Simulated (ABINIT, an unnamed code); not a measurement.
# A GW chain in ABINIT: AlN (F-43m), part 3 of 3

Aim: the G0W0 gap of AlN (F-43m) on PBE, step by step.

ABINIT 10.8.3.22 (patched build); PBE and many-body steps on it, plane waves. Known limits of the many-body steps: not at the basis limit.

So far. Step 4 (Empty states on the mesh, 6×6×6 mesh, 26 bands): On this mesh the gap is 3.325 eV. Step 5 (Screening, 6×6×6 mesh, 22 bands, screening to 119.7 eV): Local fields lower ε∞ by 9 %.

### Step 6. Self-energy, 6×6×6 mesh, 22 bands, screening to 119.7 eV

The self-energy is evaluated for the states that the input lists, and the levels follow from it, in one-shot runs by the linearised quasiparticle equation.

This step: G0W0 on PBE, plane waves, norm-conserving pseudopotentials.

run.abi

```
acell 3*1.0 Angstrom
rprim 
  -0.000000000000 2.183993559600 2.183993559600
  2.183993559600 -0.000000000000 2.183993559600
  2.183993559600 2.183993559600 -0.000000000000
ntypat 2
znucl 13 7
natom 2
typat 1 2
xred 
  0.000000000000 0.000000000000 0.000000000000
  0.750000000000 0.750000000000 0.750000000000
pp_dirpath "pseudos"
pseudos "Al.upf, N.upf"
ecut 36
ngkpt 6 6 6
nshiftk 1
shiftk 0 0 0
kptopt 1
chksymbreak 0
istwfk *1
occopt 1
irdwfk 1
optdriver 4
nband 22
gwcalctyp 0
ecutsigx 36
symsigma 1
nkptgw 2
kptgw 
  0.0000000000 0.0000000000 0.0000000000
  0.5000000000 0.5000000000 0.0000000000
bdgw 
  2 8
  3 6
ecuteps 4.4
irdscr 1
ppmodel 1
indata_prefix "in"
outdata_prefix "out"
tmpdata_prefix "tmp"
```

On the command line:

```sh
$ abinit run.abi > log
```

Numbers of over 12 decimals in the logs are rounded to 6 here.

The log of the run:

```text
.Version 10.8.3.22 of ABINIT. v10.8.2 released Aug 2026.

 Symmetries : space group F-4 3 m (#216); Bravais cF (face-center cubic)
[... echo of the input left out ...]
== DATASET  1 ==================================================================
-   mpi_nproc: 1, omp_nthreads: -1 (-1 if OMP is not activated)

--- !DatasetInfo
iteration_state: {dtset: 1, }
dimensions: {natom: 2, nkpt: 16, mband: 22, nsppol: 1, nspinor: 1, nspden: 1, mpw: 1464, }
cutoff_energies: {ecut:  36.0, pawecutdg:  -1.0, }
electrons: {nelect:   8.00000000E+00, charge:   0.00000000E+00, occopt:   1.00000000E+00, tsmear:   1.00000000E-02, }

 SIGMA: Calculation of the GW corrections

 Based on a program developped by R.W. Godby, V. Olevano, G. Onida, and L. Reining.
 Incorporated in ABINIT by V. Olevano, G.-M. Rignanese, and M. Torrent.
.Using double precision arithmetic ; gwpc =  8

[... cell and pseudopotentials left out ...]
--------------------------------------------------------------------------------

 ==== K-mesh for the wavefunctions ====
 Number of points in the irreducible wedge :    16
[... list of points left out ...]
 Together with 24 symmetry operations and time-reversal symmetry
 yields   216 points in the full Brillouin Zone.

 ==== Q-mesh for screening function ====
 Number of points in the irreducible wedge :    16
[... list of points left out ...]
 Together with 24 symmetry operations and time-reversal symmetry
 yields   216 points in the full Brillouin Zone.

 vcoul_init : cutoff-mode = AUXILIARY_FUNCTION
 q-points for optical limit:   1
     1)      0.000010    0.000020    0.000030
 setmesh: FFT mesh size selected  =    32x   32x   32
          total number of points  =        32768

 Number of electrons calculated from density =    8.0000; Expected =    8.0000
 average of density, n =  0.056900
 r_s =    1.6129
 omega_plasma =   23.0097 [eV]

 === KS Band Gaps ===
  >>>> For spin  1
   Minimum direct gap =   4.1921 [eV], located at k-point      :   0.0000  0.0000  0.0000
   Fundamental gap    =   3.3248 [eV], Top of valence bands at :   0.0000  0.0000  0.0000
                                       Bottom of conduction at :   0.5000  0.5000  0.0000
 SIGMA fundamental parameters:
 PLASMON POLE MODEL  1
 number of plane-waves for SigmaX                 1459
 number of plane-waves for SigmaC and W             59
 number of plane-waves for wavefunctions          1459
 number of bands                                    22
 number of independent spin polarizations            1
 number of spinorial components                      1
 number of k-points in IBZ                          16
 number of q-points in IBZ                          16
 number of symmetry operations                      24
 number of k-points in BZ                          216
 number of q-points in BZ                          216
 number of frequencies for dSigma/dE                 9
 frequency step for dSigma/dE [eV]                0.25
 number of omega for Sigma on real axis              0
 max omega for Sigma on real axis  [eV]           0.00
 zcut for avoiding poles [eV]                     0.10

 EPSILON^-1 parameters (SCR file):
 dimension of the eps^-1 matrix on file             59
 dimension of the eps^-1 matrix used                59
 number of plane-waves for wavefunctions          1459
 number of bands                                    22
 number of q-points in IBZ                          16
 number of frequencies                               2
 number of real frequencies                          1
 number of imag frequencies                          1

 matrix elements of self-energy operator (all in [eV])

 Perturbative Calculation

--- !SelfEnergy_ee
iteration_state: {dtset: 1, }
kpoint     : [   0.000,    0.000,    0.000, ]
spin       : 1
KS_gap     :    4.192
QP_gap     :    5.423
Delta_QP_KS:    1.231
data: !SigmaeeData |
     Band     E0 <VxcDFT>   SigX SigC(E0)      Z dSigC/dE  Sig(E)    E-E0       E
        2   5.159 -16.959 -20.996   3.668   0.792  -0.262 -17.251  -0.292   4.867
        3   5.159 -16.959 -20.996   3.668   0.792  -0.262 -17.251  -0.292   4.867
        4   5.159 -16.959 -20.996   3.668   0.792  -0.262 -17.251  -0.292   4.867
        5   9.351 -12.531  -8.056  -3.330   0.821  -0.218 -11.592   0.940  10.291
        6  17.748  -9.892  -4.092  -4.493   0.824  -0.213  -8.814   1.077  18.825
        7  17.748  -9.892  -4.092  -4.493   0.824  -0.213  -8.814   1.077  18.825
        8  17.748  -9.892  -4.092  -4.493   0.824  -0.213  -8.814   1.077  18.825

--- !SelfEnergy_ee
iteration_state: {dtset: 1, }
kpoint     : [   0.500,    0.500,    0.000, ]
spin       : 1
KS_gap     :    5.100
QP_gap     :    6.425
Delta_QP_KS:    1.325
data: !SigmaeeData |
     Band     E0 <VxcDFT>   SigX SigC(E0)      Z dSigC/dE  Sig(E)    E-E0       E
        3   3.383 -15.432 -20.146   3.867   0.788  -0.269 -16.099  -0.667   2.716
        4   3.383 -15.432 -20.146   3.867   0.788  -0.269 -16.099  -0.667   2.716
        5   8.483  -9.206  -5.016  -3.405   0.838  -0.193  -8.548   0.657   9.141
        6  13.810  -9.461  -4.383  -3.896   0.841  -0.189  -8.467   0.994  14.804

== END DATASET(S) ==============================================================
================================================================================

 -outvars: echo values of variables after computation  --------
           etotal      0.0000000000E+00
            nband          22
             nkpt          16
          spgroup         216
 [... the other variables as echoed above ...]

 Calculation completed.
```

Numbers from this step:

```yaml
g0w0_gap_on_the_points_computed: 4.274 eV
starting_gap_on_the_mesh: 3.325 eV
k_of_the_valence_top: 0, 0, 0
k_of_the_conduction_bottom: 0.5, 0.5, 0
z_at_the_valence_top: 0.792
z_at_the_conduction_bottom: 0.838
least_direct_g0w0_gap_on_the_computed_points: 5.424 eV
```

The gap on the mesh goes from 3.32 eV to 4.27 eV, a correction of +0.95 eV.

Limits: finite bands, cutoff and mesh. v1 is the top filled band, c1 the lowest empty one. Levels before and after the correction, in eV, zero at the valence-band top of each column:

```csv
,conduction bottom,valence top
Kohn-Sham,3.32,0.00
G0W0,4.27,0.00
```

```csv
,level,energy (eV)
Kohn-Sham,Γ v3-v1,0.000
Kohn-Sham,Γ c1,4.192
Kohn-Sham,Γ c2-c4,12.589
Kohn-Sham,(0.5 0.5 0) v2-v1,-1.776
Kohn-Sham,(0.5 0.5 0) c1,3.325
Kohn-Sham,(0.5 0.5 0) c2,8.652
G0W0,Γ v3-v1,0.000
G0W0,Γ c1,5.424
G0W0,Γ c2-c4,13.958
G0W0,(0.5 0.5 0) v2-v1,-2.151
G0W0,(0.5 0.5 0) c1,4.274
G0W0,(0.5 0.5 0) c2,9.937
```

### Step 8. Results

- PBE gap: 3.32 eV, indirect
- G0W0 gap on the mesh: 4.27 eV
- GW settings: 6×6×6 mesh, 22 bands, screening to 119.7 eV, Godby-Needs plasmon pole
- known limits: not at the basis limit

In words: G0W0 moves the gap on the mesh from 3.32 eV to 4.27 eV (+0.95 eV), with Z of 0.79 and 0.84 at the edges. Local fields lower the RPA ε∞ on this mesh from 4.79 to 4.37. Only 2 of the mesh's irreducible points were corrected, so a valley elsewhere could overtake. The dearest step here is «screening». Bands and cutoff are finite, so the gap is not at the basis limit. The miss can reach some tenths of an eV and take either sign; the mesh is an error of its own. In the G0W0 run levels were corrected at 2 k points alone, so a gap called «on the mesh» is the least over those, and an edge elsewhere would be missed.

[Paths, hosts, dates, memory and timing lines, banners, echoed tables and standing remarks are left out of the program output.]

[Logs are printed without paths, hosts, clocks, repeated set-up lines and the standing remarks that a program may print on its own settings, such as how far it seeks lower states.]

[Runs of the session that timed out or met a known fault of the program may be left out.]

[Hosts, paths, dates, database ids (printed as entryN), source tags and the programs' standing remarks are cut or masked in the printed files.]

[G0W0 gaps are taken among the corrected bands and points alone; a level outside them can change the order at an edge.]

[Where the unnamed code stands beside ABINIT at settings called matched, ABINIT's density can come from a denser mesh and the files from another edition; pairs whose starting gaps differed by over 0.03 eV were left out, so agreement reads better than it is.]
